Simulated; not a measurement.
# ZrSe2 (model structure): convergence and level of theory in optics, part 2 of 2

Aim: to see which settings the spectrum of ZrSe2 (model structure) depends on, and what each costs. The cell was made here by substitution or stacking, whether or not such a phase is known.

DFT, PBE, plane-wave PAW, default files, scalar-relativistic, independent-particle optical response without local fields.

So far. Step 4 (Functional PBEsol): The static polarisability goes from 7.58 to 7.93 Å, the least direct gap goes from 1.13 to 1.09 eV, the onset goes from 1.13 to 1.09 eV and the strongest peak goes from 1.80 to 1.76 eV, at about the same cost. Step 5 (Sum at the mesh points, 14×14×1): The static polarisability goes from 7.58 to 7.73 Å and the least direct gap stays at 1.13 eV, in 37 % of the base run's time.

**7. Open boundary along the normal**

A sheet's results per area should not hang on the cell's height; this step tests that.

Input file input.yaml:

```yaml
crystal:
  lattice:
    - [3.8009539186, 0.0, 0.0]
    - [-1.9004769593, 3.2917226521, 0.0]
    - [0.0, 0.0, 18.16]
  atoms:
    - { symbol: Zr, position: [0.3333333333, 0.6666666667, 0.5] }
    - { symbol: Se, position: [0.0, 0.0, 0.5870583617] }
    - { symbol: Se, position: [0.6666666667, 0.3333333333, 0.4129416383] }
  periodic: [true, true, false]
kpoints:
  mp_grid: { grid: [8, 8, 1] }
scf:
  occupations: { method: fixed }
hamiltonian:
  xc: pbe
  pseudopotentials: { kind: paw }
output:
  optics:
    e_range: [0, 20]
    de: 0.05
    sigma: 0.1
    nscf_kmesh: { grid: [15, 15, 1] }
    bands: { spectra_wanted_up_to: 20 }
```

The run is started by

```console
> dft run input.yaml --threads 4 --pin off --max-ram 8192MiB --backend cpu --events-out ev --progress --plain --runs-dir out
```

Numbers of over 12 decimals in the logs are rounded to 6 here.

Output:

```text
[...]
Crystal: 3 atoms, lattice volume = 376.901 Å³
Basis set: ecut = 420 eV, 7373 PW (Γ)
Bands: 27, of which v1, the nominal top of the filled ones, is band 22 counted from 1 (21 counted from 0)
[...]
k-points: 10 of 64
[...]
SCF 1 converged in 9 iterations: F = -15126.058602 eV  dr2 = 6.08e-12
[...]
SCF converged after 9 iterations
Free energy (F): -15126.058602 eV
[...]
Fermi energy:    -5.627011 eV
[...]
(head of the table of spectra)
# eps_inf(xx yy zz) = 4.163429 4.163429 2.420816
# eps_inf_bands = all
# eps_inf_summed_bands(xx yy zz) = 4.157786 4.157786 2.415199
# eps_inf_completed(xx yy zz) = 4.163429 4.163429 2.420816
# k_sum = mesh_cells
# eps2_relative_error = 0.0006
# eps_inf_relative_error = 0.0041
# f_sum_n_eff(xx yy zz) = 23.010534 23.010534 23.012155 of n_electrons = 44.000000
# f_sum_n_eff_momentum_only(xx yy zz) = 21.590757 21.590757 21.590424
# n_bands = 128
# n_bands_set_by = photon_energy
# valid_up_to_ev = 27.274518
# evaluated_top_ev = 80.250000
# all_electron_strengths = true
# band_completion = completed
# lanczos_steps = 3
# wanted_up_to_ev = 20.000000
# change_inside_cells = 0.0001 (estimated)
```

Run time: 28 s. Hardware: 4 threads of AMD EPYC 9R45, shared host; peak memory 1.7 GiB; 1.8 min of CPU time.

This step gave:

- static polarisability along x: 7.583 Å
- onset (0.5 % absorbance, or the direct gap if higher): 1.126 eV
- strongest absorbance peak: 1.796 eV
- peak absorbance: 19.52 %
- bands summed: 128
- spectra valid up to: 27.27 eV
- electrons in the f-sum: 23.01

The absorbance of the free sheet has structure finer than the step of the table below, so its rows give means over 1 eV, whole bins alone (the curve runs from 0 to 20 eV). Peaks (eV: height): base run 1.8: 19.5, 4.3: 16.5, 5.7: 16.1, 8.3: 13.6, 9.4: 11.4, 11.2: 10.6, 11.9: 9.98; open boundary along the normal 1.8: 19.5, 4.3: 16.5, 5.7: 16.1, 8.3: 13.6, 9.4: 11.3, 11.2: 10.8.

The runs together. Absorbance of the free sheet against photon energy; means over each step:

```csv
photon energy (eV),base run (%),open boundary along the normal (%)
1,1.57,1.57
2,10.7,10.7
3,2.99,2.99
4,9.65,9.65
5,15.0,15.0
6,11.4,11.3
7,7.02,7.08
8,9.14,9.14
9,9.15,9.16
10,7.96,7.94
11,8.51,8.50
12,8.28,8.21
13,6.48,6.46
14,4.94,5.08
15,4.11,3.91
16,2.59,2.74
17,2.07,2.03
18,1.90,1.87
19,1.40,1.47
```

The static polarisability stays at 7.58 Å, the least direct gap stays at 1.13 eV, the onset stays at 1.13 eV and the strongest peak stays at 1.80 eV, at 2.1 times the base run's time.

**8. Spin-orbit coupling**

Spin-orbit coupling splits p, d and f bands, most on heavy atoms, and doubles the states to solve for.

This step: DFT, PBE, plane-wave PAW, default files, with spin-orbit coupling, independent-particle optical response without local fields.

Edit input.yaml of step 7 so:

```diff
@@ -9,3 +9,2 @@
     - { symbol: Se, position: [0.6666666667, 0.3333333333, 0.4129416383] }
-  periodic: [true, true, false]
 kpoints:
@@ -16,3 +15,6 @@
   xc: pbe
-  pseudopotentials: { kind: paw }
+  pseudopotentials: { kind: paw_fr }
+magnetization:
+  noncollinear: true
+  spin_orbit: true
 output:
```

Output:

```text
[...]
Crystal: 3 atoms, lattice volume = 227.212 Å³
Basis set: ecut = 420 eV, 4417 PW (Γ)
Bands: 54, of which v1, the nominal top of the filled ones, is band 44 counted from 1 (43 counted from 0)
[...]
k-points: 10 of 64
[...]
SCF 1 converged in 10 iterations: F = -15127.244607 eV  dr2 = 8.85e-12
[...]
SCF converged after 10 iterations
Magnetization: |M| = 0.0000 μB,  M = (+0.0000, +0.0000, +0.0000) μB
[...]
Free energy (F): -15127.244607 eV
[...]
Fermi energy:    -0.612626 eV
[...]
(head of the table of spectra)
# eps_inf(xx yy zz) = 6.325339 6.325339 3.357320
# eps_inf_bands = all
# eps_inf_summed_bands(xx yy zz) = 6.315464 6.315464 3.347528
# eps_inf_completed(xx yy zz) = 6.325339 6.325339 3.357320
# k_sum = mesh_cells
# eps2_relative_error = 0.0006
# eps_inf_relative_error = 0.0038
# f_sum_n_eff(xx yy zz) = 22.878842 22.878842 22.883721 of n_electrons = 44.000000
# f_sum_n_eff_momentum_only(xx yy zz) = 21.514091 21.514091 21.509542
# n_bands = 192
# n_bands_set_by = photon_energy
# valid_up_to_ev = 25.761019
# evaluated_top_ev = 79.400000
# all_electron_strengths = true
# band_completion = completed
# lanczos_steps = 5
# wanted_up_to_ev = 20.000000
# change_inside_cells = 0.0003 (estimated)
```

Wall time 3.3 min (4 threads); peak memory 2.7 GiB; 9 min of CPU time.

This step gave:

```
static polarisability along x                         : 7.696 Å
onset (0.5 % absorbance, or the direct gap if higher) : 0.9665 eV
strongest absorbance peak                             : 1.644 eV
peak absorbance                                       : 17.33 %
least direct gap on the mesh                          : 0.9665 eV
bands summed                                          : 192
spectra valid up to                                   : 25.76 eV
electrons in the f-sum                                : 22.88
```

The absorbance of the free sheet has structure finer than the step of the table below, so its rows give means over 0.5 eV, whole bins alone (the curve runs from 0 to 20 eV). Peaks (eV: height): base run 1.80: 19.5, 4.35: 16.5, 5.70: 16.1, 8.30: 13.6, 9.45: 11.4, 11.15: 10.6, 11.95: 9.98; spin-orbit coupling 1.65: 17.3, 5.05: 16.0, 5.70: 16.2, 8.35: 13.5, 9.45: 11.3, 11.15: 10.2, 11.85: 9.68.

The runs together. Absorbance of the free sheet against photon energy; means over each step:

| photon energy (eV) | base run (%) | spin-orbit coupling (%) |
| --- | --- | --- |
| 0.5 | 0 | 8.2e-5 |
| 1.0 | 0.883 | 1.09 |
| 1.5 | 9.00 | 9.90 |
| 2.0 | 12.4 | 11.2 |
| 2.5 | 3.83 | 4.14 |
| 3.0 | 2.47 | 2.61 |
| 3.5 | 5.30 | 5.38 |
| 4.0 | 8.32 | 9.02 |
| 4.5 | 14.9 | 14.3 |
| 5.0 | 15.5 | 15.2 |
| 5.5 | 14.6 | 14.9 |
| 6.0 | 12.0 | 11.6 |
| 6.5 | 6.89 | 7.00 |
| 7.0 | 6.78 | 6.98 |
| 7.5 | 7.16 | 7.06 |
| 8.0 | 8.97 | 8.93 |
| 8.5 | 10.3 | 10.3 |
| 9.0 | 8.48 | 8.53 |
| 9.5 | 9.93 | 9.92 |
| 10.0 | 8.05 | 8.06 |
| 10.5 | 6.88 | 6.97 |
| 11.0 | 9.45 | 9.20 |
| 11.5 | 8.01 | 8.14 |
| 12.0 | 9.18 | 8.99 |
| 12.5 | 7.11 | 7.24 |
| 13.0 | 6.73 | 6.74 |
| 13.5 | 5.01 | 5.02 |
| 14.0 | 4.66 | 4.71 |
| 14.5 | 5.55 | 5.54 |
| 15.0 | 4.09 | 4.10 |
| 15.5 | 2.38 | 2.41 |
| 16.0 | 2.68 | 2.68 |
| 16.5 | 2.70 | 2.71 |
| 17.0 | 1.89 | 1.90 |
| 17.5 | 1.94 | 1.95 |
| 18.0 | 1.94 | 1.96 |
| 18.5 | 1.68 | 1.67 |
| 19.0 | 1.37 | 1.39 |
| 19.5 | 1.27 | 1.27 |

The static polarisability goes from 7.58 to 7.70 Å, the least direct gap goes from 1.13 to 0.966 eV, the onset goes from 1.13 to 0.966 eV and the strongest peak goes from 1.80 to 1.64 eV, at 14 times the base run's time.

**9. Runs side by side**

Missteps, static runs and runs along another axis are left out of this table.

Times are for 4 threads of AMD EPYC 9R45, shared host. Results by setting:

```csv
no.,run,least direct gap on the mesh (eV),static polarisability along x (Å),time,memory (GiB)
1,spectrum,1.126,7.584,14 s,1.5
2,functional PBEsol,1.089,7.927,13 s,1.5
3,"sum at the mesh points, 14×14×1 (k not converged)",1.126,7.733,5.1 s,0.88
4,open boundary along the normal,1.126,7.583,28 s,1.7
5,spin-orbit coupling,0.9665,7.696,3.3 min,2.7
```

**10. Results**

| Quantity | Value |
| --- | --- |
| static polarisability along x | 7.58 Å |
| onset (0.5 % absorbance, or the direct gap if higher) | 1.13 eV |
| strongest absorbance peak | 1.80 eV |
| peak absorbance | 19.5 % |

What this shows: The static polarisability, missteps apart, moves most in “functional PBEsol” (+5 %), “sum at the mesh points, 14×14×1” (+2 %) and “spin-orbit coupling” (+1 %). It changes by under 1 % in “open boundary along the normal”. Lines 0.1 eV wide carry a tail of absorption under the direct gap, past the threshold already at 1.05 eV. Across the runs of step 9 the least direct gap on the mesh runs from 0.966 eV (spin-orbit coupling) to 1.13 eV (open boundary along the normal), while the wall time spans a factor of 38. Excitons and phonon-assisted transitions are missing, and so are local fields; PBE gaps are as a rule too small, which pulls the onset down and the polarisability up. In the base run ε includes the program's bounded estimate of what the bands above those summed add. In the base run the cell is 18.2 Å high, and the in-plane polarisability is (ε − 1) times that height over 4π; a run in another cell uses its own height.

[Logs are printed without paths, hosts, clocks, repeated set-up lines and the standing remarks that a program may print on its own settings, such as how far it seeks lower states.]

[Hosts, paths, dates, database ids (printed as entryN), source tags and the programs' standing remarks are cut or masked in the printed files.]
